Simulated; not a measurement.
In doubt: the elements are of a kind flagged for part-filled d or f shells, though by formal charges that shell is empty here, so the flag may not apply.

Two G0W0 runs on VAg3O4 (C2/c).

```
V Ag O
1.0
     5.08835   -2.48935    0.00000
     5.08835    2.48935    0.00000
    -4.42786    0.00000    9.20534
V Ag O
2 6 8
Direct
  0.53616 0.46384 0.25000
  0.46384 0.53616 0.75000
  0.21932 0.30098 0.40231
  0.69902 0.78068 0.09769
  0.78068 0.69902 0.59769
  0.30098 0.21932 0.90231
  0.00000 0.00000 0.00000
  0.00000 0.00000 0.50000
  0.85462 0.38242 0.21073
  0.61758 0.14538 0.28927
  0.14538 0.61758 0.78927
  0.38242 0.85462 0.71073
  0.24073 0.57213 0.10270
  0.42787 0.75927 0.39730
  0.75927 0.42787 0.89730
  0.57213 0.24073 0.60270
```

The cell and positions come from the Crystallography Open Database and are kept as given unless a step says otherwise. PAW set soft_2, made with PBE.

The first (start LDA, 4×4×2 mesh, 452 empty bands, screening to 90 eV; 1 × NVIDIA GB200 (shared by 2 runs) with 24 threads of Arm Neoverse V2, shared host) gave, on its mesh: starting gap 0.86 eV, G0W0 gap 1.62 eV, RPA ε∞ (mean) 6.62, 20 s.

The second gave: starting gap 0.86 eV, G0W0 gap 1.62 eV, RPA ε∞ (mean) 6.62, 18 s.

Question: What was changed in the input? Choose among start, files, mesh, bands and cutoff, frequency model or another key.

Changed: frequency model from contour deformation to plasmon pole. The starting gap stayed, which rules out the functional and points to the GW step. Other changes could give like numbers; this is the one that was made.

Limits: not at the basis limit; no spin polarisation; d shell near the gap, gap tends to lie low; d states lean on the start; no spin-orbit coupling; coarse k mesh.

[Paths, hosts, dates, memory and timing lines, banners, echoed tables and standing remarks are left out of the program output.]

[Logs are printed without paths, hosts, clocks, repeated set-up lines and the standing remarks that a program may print on its own settings, such as how far it seeks lower states.]

[Runs of the session that timed out or met a known fault of the program may be left out.]

[Cells called generated may have been cut or substituted from an entry of the Crystallography Open Database or the Materials Project.]

[Hosts, paths, dates, database ids (printed as entryN), source tags and the programs' standing remarks are cut or masked in the printed files.]
